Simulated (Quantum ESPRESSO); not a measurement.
# AlCr2: parallel and opposed starts

Wanted: the moments of AlCr2 and the energy of each order that was tried.

Program: Quantum ESPRESSO 7.5. Level of theory: PBEsol; plane waves with GBRV 1.5 PBEsol potentials, no spin-orbit coupling. Results are calculated unless marked as measured.

**1. Starting point**

Symmetry: I4/mmm, No. 139, tetragonal system. Conventional cell: a = 2.931 Å, b = 2.931 Å, c = 8.626 Å, α = 90.00°, β = 90.00°, γ = 90.00°. Nearest to Al lie 10 Cr at 2.61 to 2.72 Å. Nearest to Cr lie 4 Cr at 2.36 Å and 5 Al at 2.61 to 2.72 Å. Farther neighbours are not listed.

The cell comes from Materials Project 2023-11-01, a database of computed structures, and need not be the stable phase.

**2. Run 1 (ferro ++)**

The signs are those of the starting moments on the seeded atoms, the atoms that are given a moment.

File pw.in:

```
&CONTROL
  calculation = 'scf'
  prefix = 'pwscf'
  outdir = './tmp'
  pseudo_dir = './pseudo'
  disk_io = 'nowf'
/
&SYSTEM
  ibrav = 0
  celldm(1) = 8
  nat = 3
  ntyp = 2
  ecutwfc = 40
  ecutrho = 280
  nbnd = 26
  occupations = 'smearing'
  smearing = 'fd'
  degauss = 0.00734986
  nspin = 2
  starting_magnetization(1) = 0
  starting_magnetization(2) = 0.1786
/
&ELECTRONS
  conv_thr = 6d-09
  electron_maxstep = 150
  mixing_beta = 0.3
/
ATOMIC_SPECIES
Al     26.9815 al_pbesol_v1.uspp.F.UPF
Cr     51.9961 cr_pbesol_v1.5.uspp.F.UPF
CELL_PARAMETERS alat
  -0.3461481422970    0.3461481422970    1.0187613359333
   0.3461481422970   -0.3461481422970    1.0187613359333
   0.3461481422970    0.3461481422970   -1.0187613359333
ATOMIC_POSITIONS crystal
Al      0.0000000000    0.0000000000    0.0000000000
Cr      0.3154927300    0.3154927300    0.0000000000
Cr      0.6845072700    0.6845072700    0.0000000000
K_POINTS automatic
16 16 16 0 0 0
```

Run with:

```console
$ OMP_NUM_THREADS=1 mpirun -n 4 pw.x -nk 4 -in pw.in > pw.out
```

The log of the run:

```text
Program PWSCF v.7.5 starts

     Message from routine setup:
     using ibrav=0 with symmetry is DISCOURAGED, use correct ibrav instead

     K-points division:     npool     =       4
     Subspace diagonalization in iterative solution of the eigenvalue problem:

     G-vector sticks info
     --------------------
     sticks:   dense  smooth     PW     G-vecs:    dense   smooth      PW
     Sum        1419     811    321                19719     8529    2105

     Using Slab Decomposition

     bravais-lattice index     =            0
     lattice parameter (alat)  =       8.0000  a.u.
     unit-cell volume          =     249.9922 (a.u.)^3
     number of atoms/cell      =            3
     number of atomic types    =            2
     number of electrons       =        31.00
     number of Kohn-Sham states=           26
     kinetic-energy cutoff     =      40.0000  Ry
     charge density cutoff     =     280.0000  Ry
     scf convergence threshold =      6.0E-09
     mixing beta               =       0.3000
     number of iterations used =            8  plain     mixing
     Exchange-correlation= SLA  PW   PSX  PSC
                           (   1   4  10   8   0   0   0)

     celldm(1)=   8.000000  celldm(2)=   0.000000  celldm(3)=   0.000000
     celldm(4)=   0.000000  celldm(5)=   0.000000  celldm(6)=   0.000000

     crystal axes: (cart. coord. in units of alat)
               a(1) = (  -0.346148   0.346148   1.018761 )
               a(2) = (   0.346148  -0.346148   1.018761 )
               a(3) = (   0.346148   0.346148  -1.018761 )

     reciprocal axes: (cart. coord. in units 2 pi/alat)
               b(1) = (  0.000000  1.444468  0.490792 )
               b(2) = (  1.444468  0.000000  0.490792 )
               b(3) = (  1.444468  1.444468  0.000000 )

     PseudoPot. # 1 for Al read from file:
     al_pbesol_v1.uspp.F.UPF
     Pseudo is Ultrasoft + core correction, Zval =  3.0
     Generated by new atomic code, or converted to UPF format
     Using radial grid of  893 points,  3 beta functions with:
                l(1) =   0
                l(2) =   1
                l(3) =   2
     Q(r) pseudized with  8 coefficients,  rinner =    0.900   0.900   0.900
                                                       0.900   0.900

     PseudoPot. # 2 for Cr read from file:
     cr_pbesol_v1.5.uspp.F.UPF
     Pseudo is Ultrasoft + core correction, Zval = 14.0
     Generated by new atomic code, or converted to UPF format
     Using radial grid of  857 points,  6 beta functions with:
                l(1) =   0
                l(2) =   0
                l(3) =   1
                l(4) =   1
                l(5) =   2
                l(6) =   2
     Q(r) pseudized with  8 coefficients,  rinner =    0.950   0.950   0.950
                                                       0.950   0.950

     atomic species   valence    mass     pseudopotential
     Al                3.00    26.98150     Al( 1.00)
     Cr               14.00    51.99610     Cr( 1.00)

     Starting magnetic structure
     atomic species   magnetization
     Al              0.000
     Cr              0.179

     16 Sym. Ops., with inversion, found

   Cartesian axes

     site n.     atom                  positions (alat units)
         1        Al     tau(   1) = (   0.0000000   0.0000000   0.0000000  )
         2        Cr     tau(   2) = (  -0.0000000  -0.0000000   0.6428236  )
         3        Cr     tau(   3) = (   0.0000000   0.0000000   1.3946991  )

     number of k points=   349  Fermi-Dirac smearing, width (Ry)=  0.0073

     Number of k-points >= 100: set verbosity='high' to print them.

     Dense  grid:    19719 G-vectors     FFT dimensions: (  50,  50,  50)

     Smooth grid:     8529 G-vectors     FFT dimensions: (  40,  40,  40)

     Check: negative core charge=   -0.000007
     Generating pointlists ...
     new r_m :   0.2546 (alat units)  2.0368 (a.u.) for type    1
     new r_m :   0.2300 (alat units)  1.8399 (a.u.) for type    2

     Initial potential from superposition of free atoms

     starting charge      28.9976, renormalised to      31.0000

     negative rho (up, down):  4.013E-04 2.777E-04
     Starting wfcs are   24 randomized atomic wfcs +    2 random wfcs

     Self-consistent Calculation

     iteration #  1     ecut=    40.00 Ry     beta= 0.30
     Davidson diagonalization with overlap
     ethr =  1.00E-02,  avg # of iterations =  5.7

     negative rho (up, down):  7.765E-04 1.275E-03

     total energy              =    -356.18967677 Ry
     estimated scf accuracy    <       5.70474266 Ry

     total magnetization       =     1.22 Bohr mag/cell
     absolute magnetization    =     1.35 Bohr mag/cell

     iteration #  2     ecut=    40.00 Ry     beta= 0.30
     Davidson diagonalization with overlap
     ethr =  1.00E-02,  avg # of iterations =  2.1

     negative rho (up, down):  3.695E-04 1.337E-03

     total energy              =    -357.29613500 Ry
     estimated scf accuracy    <       0.86767344 Ry

     total magnetization       =     2.09 Bohr mag/cell
     absolute magnetization    =     2.21 Bohr mag/cell

     iteration #  3     ecut=    40.00 Ry     beta= 0.30
     Davidson diagonalization with overlap
     ethr =  2.80E-03,  avg # of iterations =  1.3

     negative rho (up, down):  2.510E-04 1.684E-03

     total energy              =    -357.43366733 Ry
     estimated scf accuracy    <       0.09379314 Ry

     total magnetization       =     1.44 Bohr mag/cell
     absolute magnetization    =     1.61 Bohr mag/cell

     [... further iterations left out ...]

     iteration # 11     ecut=    40.00 Ry     beta= 0.30
     Davidson diagonalization with overlap
     ethr =  3.42E-08,  avg # of iterations =  2.3

     negative rho (up, down):  3.487E-04 3.505E-04

     total energy              =    -357.47390300 Ry
     estimated scf accuracy    <       0.00000086 Ry

     total magnetization       =    -0.00 Bohr mag/cell
     absolute magnetization    =     0.00 Bohr mag/cell

     iteration # 12     ecut=    40.00 Ry     beta= 0.30
     Davidson diagonalization with overlap
     ethr =  2.78E-09,  avg # of iterations =  2.0

     negative rho (up, down):  3.491E-04 3.498E-04

     total energy              =    -357.47390478 Ry
     estimated scf accuracy    <       0.00000040 Ry

     total magnetization       =     0.01 Bohr mag/cell
     absolute magnetization    =     0.01 Bohr mag/cell

     iteration # 13     ecut=    40.00 Ry     beta= 0.30
     Davidson diagonalization with overlap
     ethr =  1.29E-09,  avg # of iterations =  2.0

     negative rho (up, down):  3.495E-04 3.493E-04

     total energy              =    -357.47390531 Ry
     estimated scf accuracy    <       0.00000003 Ry

     total magnetization       =     0.00 Bohr mag/cell
     absolute magnetization    =     0.00 Bohr mag/cell

     iteration # 14     ecut=    40.00 Ry     beta= 0.30
     Davidson diagonalization with overlap
     ethr =  1.09E-10,  avg # of iterations =  2.4

     negative rho (up, down):  3.495E-04 3.493E-04

     Magnetic moment per site  (integrated on atomic sphere of radius R)
     atom   1 (R=0.255)  charge=  1.5052  magn=  0.0001
     atom   2 (R=0.230)  charge= 11.9932  magn= -0.0002
     atom   3 (R=0.230)  charge= 11.9932  magn= -0.0002

     End of self-consistent calculation

     Number of k-points >= 100: set verbosity='high' to print the bands.

     the Fermi energy is    15.3323 ev

!    total energy              =    -357.47390545 Ry
     estimated scf accuracy    <          3.7E-09 Ry
     smearing contrib. (-TS)   =      -0.00601212 Ry
     internal energy E=F+TS    =    -357.46789333 Ry

     The total energy is F=E-TS. E is the sum of the following terms:
     one-electron contribution =    -190.20752351 Ry
     hartree contribution      =     109.60087954 Ry
     xc contribution           =     -48.85883639 Ry
     ewald contribution        =    -228.00241297 Ry

     total magnetization       =    -0.00 Bohr mag/cell
     absolute magnetization    =     0.00 Bohr mag/cell

     convergence has been achieved in  14 iterations

=------------------------------------------------------------------------------=
   JOB DONE.
=------------------------------------------------------------------------------=
```

Elapsed: 4.5 min, on 4 MPI ranks of Intel Xeon at 2.70GHz, shared host; peak memory 0.65 GiB.

Spin moment in the atom's sphere by atom:

| atom | spin moment in the atom's sphere (μB) |
| --- | --- |
| Al1 | 0.0001 |
| Cr2 | -0.0002 |
| Cr3 | -0.0002 |

Read from the output:

- smearing term TS: 0.08180 eV
- magnetization: 0 μB
- absolute magnetization: 0 μB
- final state: non-magnetic

**3. Run 2, typed as antiferro +−**

Edit pw.in of step 2 so:

```diff
@@ -11,6 +11,6 @@
   nat = 3
-  ntyp = 2
+  ntyp = 3
   ecutwfc = 40
   ecutrho = 280
-  nbnd = 26
+  nbnd = 23
   occupations = 'smearing'
@@ -21,2 +21,3 @@
   starting_magnetization(2) = 0.1786
+  starting_magnetization(3) = -0.1786
 /
@@ -29,3 +30,4 @@
 Al     26.9815 al_pbesol_v1.uspp.F.UPF
-Cr     51.9961 cr_pbesol_v1.5.uspp.F.UPF
+Cr1    51.9961 cr_pbesol_v1.5.uspp.F.UPF
+Cr2    51.9961 cr_pbesol_v1.5.uspp.F.UPF
 CELL_PARAMETERS alat
@@ -36,4 +38,4 @@
 Al      0.0000000000    0.0000000000    0.0000000000
-Cr      0.3154927300    0.3154927300    0.0000000000
-Cr      0.6845072700    0.6845072700    0.0000000000
+Cr1     0.3154927300    0.3154927300    0.0000000000
+Cr2     0.6845072700    0.6845072700    0.0000000000
 K_POINTS automatic
```

The log of the run:

```text
[banner, memory and clock lines left out]
Program PWSCF v.7.5 starts

     Message from routine setup:
     using ibrav=0 with symmetry is DISCOURAGED, use correct ibrav instead

     bravais-lattice index     =            0
     lattice parameter (alat)  =       8.0000  a.u.
     unit-cell volume          =     249.9922 (a.u.)^3
     number of atoms/cell      =            3
     number of atomic types    =            3
     number of electrons       =        31.00
     number of Kohn-Sham states=           23
     kinetic-energy cutoff     =      40.0000  Ry
     charge density cutoff     =     280.0000  Ry
     scf convergence threshold =      6.0E-09
     mixing beta               =       0.3000
     number of iterations used =            8  plain     mixing
     Exchange-correlation= SLA  PW   PSX  PSC
                           (   1   4  10   8   0   0   0)

     celldm(1)=   8.000000  celldm(2)=   0.000000  celldm(3)=   0.000000
     celldm(4)=   0.000000  celldm(5)=   0.000000  celldm(6)=   0.000000

     crystal axes: (cart. coord. in units of alat)
               a(1) = (  -0.346148   0.346148   1.018761 )
               a(2) = (   0.346148  -0.346148   1.018761 )
               a(3) = (   0.346148   0.346148  -1.018761 )

     reciprocal axes: (cart. coord. in units 2 pi/alat)
               b(1) = (  0.000000  1.444468  0.490792 )
               b(2) = (  1.444468  0.000000  0.490792 )
               b(3) = (  1.444468  1.444468  0.000000 )

     PseudoPot. # 1 for Al read from file:
     al_pbesol_v1.uspp.F.UPF
     Pseudo is Ultrasoft + core correction, Zval =  3.0

     PseudoPot. # 2 for Cr read from file:
     cr_pbesol_v1.5.uspp.F.UPF
     Pseudo is Ultrasoft + core correction, Zval = 14.0

     PseudoPot. # 3 for Cr read from file:
     cr_pbesol_v1.5.uspp.F.UPF
     Pseudo is Ultrasoft + core correction, Zval = 14.0

     atomic species   valence    mass     pseudopotential
     Al                3.00    26.98150     Al( 1.00)
     Cr1              14.00    51.99610     Cr( 1.00)
     Cr2              14.00    51.99610     Cr( 1.00)

     Starting magnetic structure
     atomic species   magnetization
     Al              0.000
     Cr1             0.179
     Cr2            -0.179

      8 Sym. Ops. (no inversion) found

   Cartesian axes

     site n.     atom                  positions (alat units)
         1        Al     tau(   1) = (   0.0000000   0.0000000   0.0000000  )
         2        Cr1    tau(   2) = (  -0.0000000  -0.0000000   0.6428236  )
         3        Cr2    tau(   3) = (   0.0000000   0.0000000   1.3946991  )

     number of k points=   349  Fermi-Dirac smearing, width (Ry)=  0.0073

     Number of k-points >= 100: set verbosity='high' to print them.

     Dense  grid:    19719 G-vectors     FFT dimensions: (  50,  50,  50)

     Smooth grid:     8529 G-vectors     FFT dimensions: (  40,  40,  40)

     Check: negative core charge=   -0.000007
     Generating pointlists ...
     new r_m :   0.2546 (alat units)  2.0368 (a.u.) for type    1
     new r_m :   0.2300 (alat units)  1.8399 (a.u.) for type    2
     new r_m :   0.2300 (alat units)  1.8399 (a.u.) for type    3

     Initial potential from superposition of free atoms

     starting charge      28.9976, renormalised to      31.0000

     negative rho (up, down):  3.395E-04 3.395E-04
     Starting wfcs are   24 randomized atomic wfcs

     Self-consistent Calculation

     iteration #  1     ecut=    40.00 Ry     beta= 0.30
     Davidson diagonalization with overlap
     ethr =  1.00E-02,  avg # of iterations =  5.1

     negative rho (up, down):  1.016E-03 1.016E-03

     total energy              =    -356.30689458 Ry
     estimated scf accuracy    <       5.42678519 Ry

     total magnetization       =    -0.00 Bohr mag/cell
     absolute magnetization    =     1.68 Bohr mag/cell

     iteration #  2     ecut=    40.00 Ry     beta= 0.30
     Davidson diagonalization with overlap
     ethr =  1.00E-02,  avg # of iterations =  2.8

     negative rho (up, down):  1.028E-03 1.028E-03

     total energy              =    -357.36751402 Ry
     estimated scf accuracy    <       0.62693231 Ry

     total magnetization       =    -0.00 Bohr mag/cell
     absolute magnetization    =     3.23 Bohr mag/cell

     [... further iterations left out ...]

     iteration # 18     ecut=    40.00 Ry     beta= 0.30
     Davidson diagonalization with overlap
     ethr =  2.61E-10,  avg # of iterations =  3.6

     negative rho (up, down):  3.494E-04 3.494E-04

     total energy              =    -357.47390541 Ry
     estimated scf accuracy    <       0.00000001 Ry

     total magnetization       =     0.00 Bohr mag/cell
     absolute magnetization    =     0.00 Bohr mag/cell

     iteration # 19     ecut=    40.00 Ry     beta= 0.30
     Davidson diagonalization with overlap
     ethr =  3.96E-11,  avg # of iterations =  2.2

     negative rho (up, down):  3.494E-04 3.494E-04

     Magnetic moment per site  (integrated on atomic sphere of radius R)
     atom   1 (R=0.255)  charge=  1.5052  magn= -0.0000
     atom   2 (R=0.230)  charge= 11.9932  magn= -0.0004
     atom   3 (R=0.230)  charge= 11.9932  magn=  0.0004

     End of self-consistent calculation

     Number of k-points >= 100: set verbosity='high' to print the bands.

     the Fermi energy is    15.3323 ev

!    total energy              =    -357.47390545 Ry
     estimated scf accuracy    <          1.4E-09 Ry
     smearing contrib. (-TS)   =      -0.00601214 Ry
     internal energy E=F+TS    =    -357.46789331 Ry

     The total energy is F=E-TS. E is the sum of the following terms:
     one-electron contribution =    -190.20787154 Ry
     hartree contribution      =     109.60129462 Ry
     xc contribution           =     -48.85890342 Ry
     ewald contribution        =    -228.00241297 Ry

     total magnetization       =     0.00 Bohr mag/cell
     absolute magnetization    =     0.00 Bohr mag/cell

     convergence has been achieved in  19 iterations
```

Run time: 4.7 min. Hardware: 4 MPI ranks; peak memory 0.63 GiB.

Spin moment in the atom's sphere by atom:

| atom | spin moment in the atom's sphere (μB) |
| --- | --- |
| Al1 | 0.0000 |
| Cr2 | -0.0004 |
| Cr3 | 0.0004 |

Numbers from this step:

```yaml
smearing_term_ts: 0.08180 eV
magnetization: 0 μB
absolute_magnetization: 0 μB
final_state: non-magnetic
```

[end of part 1 of 2]

[Logs and program files are shortened in this print: banners, set-up blocks, solver, clock and traceback lines can be left out without a mark of their own.]

[Logs are printed without paths, hosts, clocks, repeated set-up lines and the standing remarks that a program may print on its own settings, such as how far it seeks lower states.]

[Hosts, paths, dates, database ids (printed as entryN), source tags and the programs' standing remarks are cut or masked in the printed files.]

[Where a cell is said to come from a database of computed structures, the database is the Materials Project.]
